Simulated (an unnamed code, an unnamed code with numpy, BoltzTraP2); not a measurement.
# Strain and the band edges of GaAs

What does a small strain do to the gap and valleys of GaAs?

Main program and level: unnamed code; DFT LDA, scalar-relativistic, plane waves, PAW.

**Measured values to reproduce.**

For GaAs, zincblende (semi-insulating GaAs(001) reference substrate with native oxide, 300 K), “Evidence of valence band perturbations in GaAsN/GaAs(001): A combined variable-angle spectroscopic ellipsometry and modulated photoreflectance investigation” (2008, arxiv:0805.2212) gives, by variable-angle spectroscopic ellipsometry, parametric critical-point fit: band gap (direct gap E0 at Gamma from ellipsometry) 1.412 ± 0.01 eV.

Report form: the programs' logs are mostly left out.

## (1) The structure

The structure is cubic, space group F-43m (No. 216). Conventional cell: a = 5.654 Å, b = 5.654 Å, c = 5.654 Å, α = 90.00°, β = 90.00°, γ = 90.00°. Ga has 4 As at 2.45 Å nearest. Nearest to As lie 4 Ga at 2.45 Å. Farther neighbours are not listed.

## (2) Run at the given cell

The cell keeps its given size, so that the results do not carry the functional's error in volume. Symmetry or small forces leave the ions in place.

The input, input.yaml:

```yaml
crystal:
  lattice:
    - [0.0, 2.82685, 2.82685]
    - [2.82685, 0.0, 2.82685]
    - [2.82685, 2.82685, 0.0]
  atoms:
    - { symbol: Ga, position: [0.0, 0.0, 0.0] }
    - { symbol: As, position: [0.75, 0.75, 0.75] }
kpoints:
  mp_grid: { grid: [12, 12, 12] }
hamiltonian:
  xc: lda
scf:
  occupations: { method: gaussian, width: 0.01 }
output:
  forces: true
  stress: true
  eigenvalues: true
  populations: true
```

Run with:

```sh
$ dft run input.yaml --threads 4 --pin off --max-ram 9216MiB --backend cpu --events-out ev --progress --plain --runs-dir out
```

It took 1.3 s on 4 threads of Intel Xeon Platinum 8375C at 2.90GHz (Ice Lake), shared host; peak memory 0.46 GiB.

Numbers from this step:

```yaml
free_energy: -8481.2904 eV
pressure: -1.877 GPa
energy_per_atom: -4240.6452 eV
volume_per_atom: 22.59 Å³
vbm_k: 0, 0, 0
cbm_k: 0, 0, 0
gap_on_the_ground_state_mesh: 0.2848 eV
direct_gap_on_the_ground_state_mesh: 0.2848 eV
```

The run ends at a pressure of -1.88 GPa.

## (3) Effective masses

The curvature is taken from levels at small steps around each extremum, in 13 directions and at two step lengths.

input.yaml, the sections that differ from step 2:

```yaml
scf:
  occupations: { method: gaussian, width: 0.01 }
  n_extra_bands: 8
output:
  eigenvalues: true
  eigenstates:
    kpoints:
      - [0.0, 0.0, 0.0]
      - [0.0, 0.003599257, 0.003599257]
      - [0.003599257, 0.0, 0.003599257]
      - [0.003599257, 0.003599257, 0.0]
      - [0.002545059, 0.002545059, 0.005090118]
      - [-0.002545059, 0.002545059, 0.0]
      - [0.002545059, 0.005090118, 0.002545059]
      - [-0.002545059, 0.0, 0.002545059]
      [... 151 more points cut here ...]
checkpoint:
  read: start.run
  write: ck
  compress: false
  write_wavefunctions: false
  write_every: 100000
# crystal, kpoints, hamiltonian: as in step 2
```

Run time: 2.7 s. Hardware: 4 threads; peak memory 0.46 GiB; 9.8 s of CPU time.

This step gave:

```yaml
gap: 0.2848 eV
least_direct_gap_at_the_extrema: 0.2848 eV
```

Principal masses from central differences at 0.008 and 0.03 1/Å; none where several bands meet, where no mass tensor could be fitted or where the gap at the point is too small for a parabola. Band extrema:

| band | point | k1 | k2 | k3 | valleys in the zone | degeneracy | E - E_VBM (eV) | direct gap there (eV) | m1 (m_e) | m2 (m_e) | m3 (m_e) | DOS mass of one valley (m_e) | conductivity mass (m_e) | non-parabolicity (1/eV) |
| --- | --- | --- | --- | --- | --- | --- | --- | --- | --- | --- | --- | --- | --- | --- |
| conduction | Γ | 0 | 0 | 0 | 1 | 1 | 0.2848 | 0.2848 | 0.0175 | 0.0175 | 0.0175 | 0.0175 | 0.0175 | 3.2 |
| conduction | L | 0 | 0 | -0.5 | 4 | 1 | 0.8478 | 1.991 | 0.0965 | 0.0965 | 1.72 | 0.252 | 0.141 | 0.48 |
| valence | Γ | 0 | 0 | 0 | 1 | 3 | 0 | 0.2848 | - | - | - | - | - | - |

The refined gap is 0.285 eV, within a few meV of the value on the ground-state mesh. The valence top is threefold here, which spin–orbit coupling would split.

## (4) Strained cell: uniform, +0.5 %

Uniform scaling of the cell gives the volume potentials and the stiffness against it.

The cell differs from the one that the last finished run ended in (a 3.998 → 4.018 Å, b 3.998 → 4.018 Å, c 3.998 → 4.018 Å).

The input, input.yaml:

```yaml
crystal:
  lattice:
    - [0.0, 2.84098425, 2.84098425]
    - [2.84098425, 0.0, 2.84098425]
    - [2.84098425, 2.84098425, 0.0]
  atoms:
    - { symbol: Ga, position: [0.0, 0.0, 0.0] }
    - { symbol: As, position: [0.75, 0.75, 0.75] }
kpoints:
  mp_grid: { grid: [8, 8, 8] }
hamiltonian:
  xc: lda
scf:
  occupations: { method: gaussian, width: 0.01 }
  n_extra_bands: 8
output:
  forces: true
  stress: true
  eigenvalues: true
  eigenstates:
    kpoints:
      - [0.0, 0.0, 0.0]
      - [0.0, 0.5, 0.0]
      - [0.5, 0.0, 0.0]
      - [0.0, 0.0, 0.5]
      - [0.5, 0.5, 0.5]
      - [0.0, 0.0, 0.0]
  write_potential: true
  volumetric_format: npy
```

The job ended after 0.93 s (4 threads; peak memory 0.41 GiB).

From the run's Fermi level; bands 1 to 14 are filled. Levels at the listed points:

| k1 | k2 | k3 | band 12 (eV) | band 13 (eV) | band 14 (eV) | band 15 (eV) | band 16 (eV) | band 17 (eV) |
| --- | --- | --- | --- | --- | --- | --- | --- | --- |
| 0 | 0 | 0 | -0.0867 | -0.0867 | -0.0867 | 0.086 | 3.594 | 3.594 |
| 0 | 0.5 | 0 | -6.698 | -1.208 | -1.208 | 0.718 | 4.502 | 4.502 |
| 0.5 | 0 | 0 | -6.698 | -1.208 | -1.208 | 0.718 | 4.502 | 4.502 |
| 0 | 0 | 0.5 | -6.698 | -1.208 | -1.208 | 0.718 | 4.502 | 4.502 |
| 0.5 | 0.5 | 0.5 | -6.698 | -1.208 | -1.208 | 0.718 | 4.502 | 4.502 |
| 0 | 0 | 0 | -0.0867 | -0.0867 | -0.0867 | 0.086 | 3.594 | 3.594 |

The pressure is -2.85 GPa.

The run ends at a pressure of -2.85 GPa.

## (5) Strained cell: uniform, -0.5 %

The same strain reversed: the difference of the two runs gives the linear term.

The cell differs from the one that the last finished run ended in (a 4.018 → 3.978 Å, b 4.018 → 3.978 Å, c 4.018 → 3.978 Å).

Edit input.yaml of step 4 so:

```diff
@@ -2,5 +2,5 @@
   lattice:
-    - [0.0, 2.84098425, 2.84098425]
-    - [2.84098425, 0.0, 2.84098425]
-    - [2.84098425, 2.84098425, 0.0]
+    - [0.0, 2.81271575, 2.81271575]
+    - [2.81271575, 0.0, 2.81271575]
+    - [2.81271575, 2.81271575, 0.0]
   atoms:
```

Elapsed: 0.9 s, on 4 threads; peak memory 0.41 GiB; 2.7 s of CPU time.

From the run's Fermi level; bands 1 to 14 are filled. Levels at the listed points:

| k1 | k2 | k3 | band 12 (eV) | band 13 (eV) | band 14 (eV) | band 15 (eV) | band 16 (eV) | band 17 (eV) |
| --- | --- | --- | --- | --- | --- | --- | --- | --- |
| 0 | 0 | 0 | -0.1981 | -0.1981 | -0.1981 | 0.1979 | 3.492 | 3.492 |
| 0 | 0.5 | 0 | -6.971 | -1.365 | -1.365 | 0.6901 | 4.403 | 4.403 |
| 0.5 | 0 | 0 | -6.971 | -1.365 | -1.365 | 0.6901 | 4.403 | 4.403 |
| 0 | 0 | 0.5 | -6.971 | -1.365 | -1.365 | 0.6901 | 4.403 | 4.403 |
| 0.5 | 0.5 | 0.5 | -6.971 | -1.365 | -1.365 | 0.6901 | 4.403 | 4.403 |
| 0 | 0 | 0 | -0.1981 | -0.1981 | -0.1981 | 0.1979 | 3.492 | 3.492 |

The pressure is -0.89 GPa.

The run ends at a pressure of -0.89 GPa.

## (6) Strained cell: along z, +0.5 %

A stretch along z lowers the symmetry: it can split degenerate edges and shift valleys on the z axis against those on x and y.

The cell differs from the one that the last finished run ended in (a 3.978 → 4.008 Å, b 3.978 → 4.008 Å, c 3.978 → 3.998 Å).

Edit input.yaml of step 5 so:

```diff
@@ -2,5 +2,5 @@
   lattice:
-    - [0.0, 2.81271575, 2.81271575]
-    - [2.81271575, 0.0, 2.81271575]
-    - [2.81271575, 2.81271575, 0.0]
+    - [0.0, 2.82685, 2.84098425]
+    - [2.82685, 0.0, 2.84098425]
+    - [2.82685, 2.82685, 0.0]
   atoms:
```

Run time: 1.5 s. Hardware: 4 threads; peak memory 0.46 GiB.

From the run's Fermi level; bands 1 to 14 are filled. Levels at the listed points:

| k1 | k2 | k3 | band 12 (eV) | band 13 (eV) | band 14 (eV) | band 15 (eV) | band 16 (eV) | band 17 (eV) |
| --- | --- | --- | --- | --- | --- | --- | --- | --- |
| 0 | 0 | 0 | -0.1472 | -0.1185 | -0.1185 | 0.1182 | 3.552 | 3.552 |
| 0 | 0.5 | 0 | -6.792 | -1.285 | -1.244 | 0.7037 | 4.448 | 4.482 |
| 0.5 | 0 | 0 | -6.792 | -1.285 | -1.244 | 0.7037 | 4.448 | 4.482 |
| 0 | 0 | 0.5 | -6.792 | -1.285 | -1.244 | 0.7037 | 4.448 | 4.482 |
| 0.5 | 0.5 | 0.5 | -6.792 | -1.285 | -1.244 | 0.7037 | 4.448 | 4.482 |
| 0 | 0 | 0 | -0.1472 | -0.1185 | -0.1185 | 0.1182 | 3.552 | 3.552 |

The run ends at a pressure of -2.23 GPa.

## (7) Strained cell: along z, -0.5 %

The cell differs from the one that the last finished run ended in (a 4.008 → 3.988 Å, b 4.008 → 3.988 Å, γ 59.8 → 60.2°).

Edit input.yaml of step 6 so:

```diff
@@ -2,4 +2,4 @@
   lattice:
-    - [0.0, 2.82685, 2.84098425]
-    - [2.82685, 0.0, 2.84098425]
+    - [0.0, 2.82685, 2.81271575]
+    - [2.82685, 0.0, 2.81271575]
     - [2.82685, 2.82685, 0.0]
```

It took 1.4 s on 4 threads; peak memory 0.46 GiB.

From the run's Fermi level; bands 1 to 14 are filled. Levels at the listed points:

| k1 | k2 | k3 | band 12 (eV) | band 13 (eV) | band 14 (eV) | band 15 (eV) | band 16 (eV) | band 17 (eV) |
| --- | --- | --- | --- | --- | --- | --- | --- | --- |
| 0 | 0 | 0 | -0.1794 | -0.1794 | -0.1508 | 0.1508 | 3.508 | 3.522 |
| 0 | 0.5 | 0 | -6.887 | -1.342 | -1.301 | 0.6898 | 4.41 | 4.445 |
| 0.5 | 0 | 0 | -6.887 | -1.342 | -1.301 | 0.6898 | 4.41 | 4.445 |
| 0 | 0 | 0.5 | -6.887 | -1.342 | -1.301 | 0.6898 | 4.41 | 4.445 |
| 0.5 | 0.5 | 0.5 | -6.887 | -1.342 | -1.301 | 0.6898 | 4.41 | 4.445 |
| 0 | 0 | 0 | -0.1794 | -0.1794 | -0.1508 | 0.1508 | 3.508 | 3.522 |

The run ends at a pressure of -1.58 GPa.

## (8) Strained cell: shear along [111], +0.5 %

A shear along [111] gives the trigonal potential and C44. The ions follow it, since the sublattices can shift against each other.

The cell differs from the one that the last finished run ended in (a 3.988 → 4.018 Å, b 3.988 → 4.018 Å, c 3.998 → 4.018 Å, α 59.9 → 59.3°, β 59.9 → 59.3°, γ 60.2 → 59.3°).

input.yaml, the sections that differ from step 7:

```yaml
crystal:
  lattice:
    - [0.0282685, 2.84098425, 2.84098425]
    - [2.84098425, 0.0282685, 2.84098425]
    - [2.84098425, 2.84098425, 0.0282685]
  atoms:
    - { symbol: Ga, position: [0.0, 0.0, 0.0] }
    - { symbol: As, position: [0.75, 0.75, 0.75] }
relax:
  adjacent_minimum: "off"
  f_tol: 0.002
  max_steps: 30
# kpoints, hamiltonian, scf, output: as in step 7
```

Wall time 4.3 s (4 threads); peak memory 0.48 GiB; 15 s of CPU time.

From the run's Fermi level; bands 1 to 14 are filled. Levels at the listed points:

| k1 | k2 | k3 | band 12 (eV) | band 13 (eV) | band 14 (eV) | band 15 (eV) | band 16 (eV) | band 17 (eV) |
| --- | --- | --- | --- | --- | --- | --- | --- | --- |
| 0 | 0 | 0 | -0.2375 | -0.1217 | -0.1217 | 0.1214 | 3.426 | 3.583 |
| 0 | 0.5 | 0 | -6.842 | -1.355 | -1.298 | 0.6397 | 4.381 | 4.446 |
| 0.5 | 0 | 0 | -6.842 | -1.355 | -1.298 | 0.6397 | 4.381 | 4.446 |
| 0 | 0 | 0.5 | -6.842 | -1.355 | -1.298 | 0.6397 | 4.381 | 4.446 |
| 0.5 | 0.5 | 0.5 | -6.873 | -1.23 | -1.23 | 0.8272 | 4.506 | 4.506 |
| 0 | 0 | 0 | -0.2375 | -0.1217 | -0.1217 | 0.1214 | 3.426 | 3.583 |

The relaxation ends 0.3 meV an atom lower, with a largest force component of 7.9e-5 eV/Å.

## (9) Strained cell: shear along [111], -0.5 %

The opposite sign, so that central differences cancel the even orders.

The cell differs from the one that the last finished run ended in (a 4.018 → 3.978 Å, b 4.018 → 3.978 Å, c 4.018 → 3.978 Å, α 59.3 → 60.7°, β 59.3 → 60.7°, γ 59.3 → 60.7°).

Edit input.yaml of step 8 so:

```diff
@@ -2,5 +2,5 @@
   lattice:
-    - [0.0282685, 2.84098425, 2.84098425]
-    - [2.84098425, 0.0282685, 2.84098425]
-    - [2.84098425, 2.84098425, 0.0282685]
+    - [-0.0282685, 2.81271575, 2.81271575]
+    - [2.81271575, -0.0282685, 2.81271575]
+    - [2.81271575, 2.81271575, -0.0282685]
   atoms:
```

Wall time 4.2 s (4 threads); peak memory 0.49 GiB.

From the run's Fermi level; bands 1 to 14 are filled. Levels at the listed points:

| k1 | k2 | k3 | band 12 (eV) | band 13 (eV) | band 14 (eV) | band 15 (eV) | band 16 (eV) | band 17 (eV) |
| --- | --- | --- | --- | --- | --- | --- | --- | --- |
| 0 | 0 | 0 | -0.2105 | -0.2105 | -0.1089 | 0.1089 | 3.458 | 3.458 |
| 0 | 0.5 | 0 | -6.874 | -1.322 | -1.266 | 0.7176 | 4.413 | 4.478 |
| 0.5 | 0 | 0 | -6.874 | -1.322 | -1.266 | 0.7176 | 4.413 | 4.478 |
| 0 | 0 | 0.5 | -6.874 | -1.322 | -1.266 | 0.7176 | 4.413 | 4.478 |
| 0.5 | 0.5 | 0.5 | -6.84 | -1.39 | -1.39 | 0.5316 | 4.349 | 4.349 |
| 0 | 0 | 0 | -0.2105 | -0.2105 | -0.1089 | 0.1089 | 3.458 | 3.458 |

The relaxation ends 0.4 meV an atom lower, with a largest force component of 2.0e-4 eV/Å.

## (10) Deformation potentials

Levels of different cells share no zero. Differences between bands need none; single edges are taken against the potential at the nuclei and a deep semicore band.

This step: DFT LDA, scalar-relativistic, plane waves, PAW (unnamed code with numpy post-processing).

Numbers from this step:

```yaml
bulk_modulus: 65.6 GPa
conduction_volume_potential: -8.543 eV, from the deepest semicore band
valence_volume_potential: -1.1 eV, from the deepest semicore band
c11: 108 GPa
c12: 44.3 GPa
c44: 56 GPa
shear_deformation_potential_b: -1.913 eV (Bir-Pikus, valence band at Γ)
shear_deformation_potential_d: -4.183 eV (Bir-Pikus, valence band at Γ)
u_of_the_l_valleys: 14.01 eV, Herring-Vogt Xi_u of that conduction valley
effective_acoustic_potentials: 8.54, 5.94 eV, electrons and holes, as the scattering model takes them: the volume part, with a shear part where a uniaxial potential or b and d were obtained; below cubic symmetry the r.m.s. over the strain directions that were run, each counted once
volume_deformation_potential_of_the_gap: -7.443 eV, dE_gap/dlnV
pressure_coefficient_of_the_gap: 113.5 meV/GPa
```

Central differences at +-0.005; hydro per unit volume strain; trig: xy = yz = xz; mean over a degenerate set; potential at the nuclei: smooth potential under a Gaussian of 0.2 Å, mean over atoms; neither reference gives absolute potentials. Deformation, by row:

| strain | band | point | kx (Å⁻¹) | ky (Å⁻¹) | kz (Å⁻¹) | dE/d(strain), from the electrostatic potential at the nuclei (eV) | the same from the deepest semicore band (eV) | lowest branch less the mean (eV) | highest branch less the mean (eV) |
| --- | --- | --- | --- | --- | --- | --- | --- | --- | --- |
| hydro | conduction | Γ | 0 | 0 | 0 | -8.832 | -8.543 | - | - |
| hydro | conduction | L | -0.556 | 0.556 | -0.556 | -4.176 | -3.886 | - | - |
| hydro | valence | Γ | 0 | 0 | 0 | -1.389 | -1.1 | 0 | 0 |
| zz | conduction | Γ | 0 | 0 | 0 | -8.839 | -8.54 | - | - |
| zz | conduction | L | -0.556 | 0.556 | -0.556 | -4.181 | -3.882 | - | - |
| zz | valence | Γ | 0 | 0 | 0 | -1.395 | -1.097 | -3.827 | 1.913 |
| trig | conduction | Γ | 0 | 0 | 0 | -0.303 | -0.271 | - | - |
| trig | conduction | L | -0.556 | 0.556 | -0.556 | -9.344 | -9.312 | - | - |
| trig | conduction | L | -0.556 | -0.556 | -0.556 | 28.01 | 28.04 | - | - |
| trig | valence | Γ | 0 | 0 | 0 | 0.084 | 0.116 | -14.49 | 7.246 |

One per cent more volume, by uniform scaling, moves the gap of 0.28 eV by -74 meV.

## (11) Outcome

```json
{
 "bulk modulus": "65.6 GPa",
 "conduction volume potential": "-8.543 eV, from the deepest semicore band",
 "valence volume potential": "-1.1 eV, from the deepest semicore band",
 "C11": "108 GPa",
 "C12": "44.3 GPa",
 "C44": "56 GPa",
 "shear deformation potential b": "-1.913 eV (Bir-Pikus, valence band at Γ)",
 "shear deformation potential d": "-4.183 eV (Bir-Pikus, valence band at Γ)",
 "Ξu of the L valleys": "14.01 eV, Herring-Vogt Xi_u of that conduction valley",
 "effective acoustic potentials": "8.54, 5.94 eV, electrons and holes, as the scattering model takes them: the volume part, with a shear part where a uniaxial potential or b and d were obtained; below cubic symmetry the r.m.s. over the strain directions that were run, each counted once",
 "volume deformation potential of the gap": "-7.443 eV, dE_gap/dlnV",
 "pressure coefficient of the gap": "113.5 meV/GPa"
}
```

**Reading.** The gap changes by -7.44 eV per unit of uniform volume strain, and by 114 meV per GPa of hydrostatic pressure. Uniform shrinking of the cell opens the gap. Strain of the matching symmetry splits the higher L valleys, which are nearly empty at low doping. Differences between bands need no reference. Shifts of a single edge depend on the reference, and neither one used here is absolute. Spin–orbit coupling is left out, which can shift and split bands of the heavier elements. The cell is held at the given size, where this functional leaves a pressure of -1.9 GPa; gaps, masses and elastic constants belong to that cell.

Computed beside measured:

| quantity | measured | LDA |
| --- | --- | --- |
| band gap (direct gap) (eV) | 1.412 | 0.28 (-1.13 eV) |

Measured values from arxiv:0805.2212 (2008).

**Verdict.** The band gap is off by -1.13 eV: a clear miss. Local and semilocal functionals usually give gaps below the measured ones. Zero-point and thermal motion shift the measured gap. No cell relaxation is part of this session.

[Launcher and loader lines and one remark on files are left out of these logs.]

[Logs are printed without paths, hosts, clocks, repeated set-up lines and the standing remarks that a program may print on its own settings, such as how far it seeks lower states.]

[Hosts, paths, dates, database ids (printed as entryN), source tags and the programs' standing remarks are cut or masked in the printed files.]
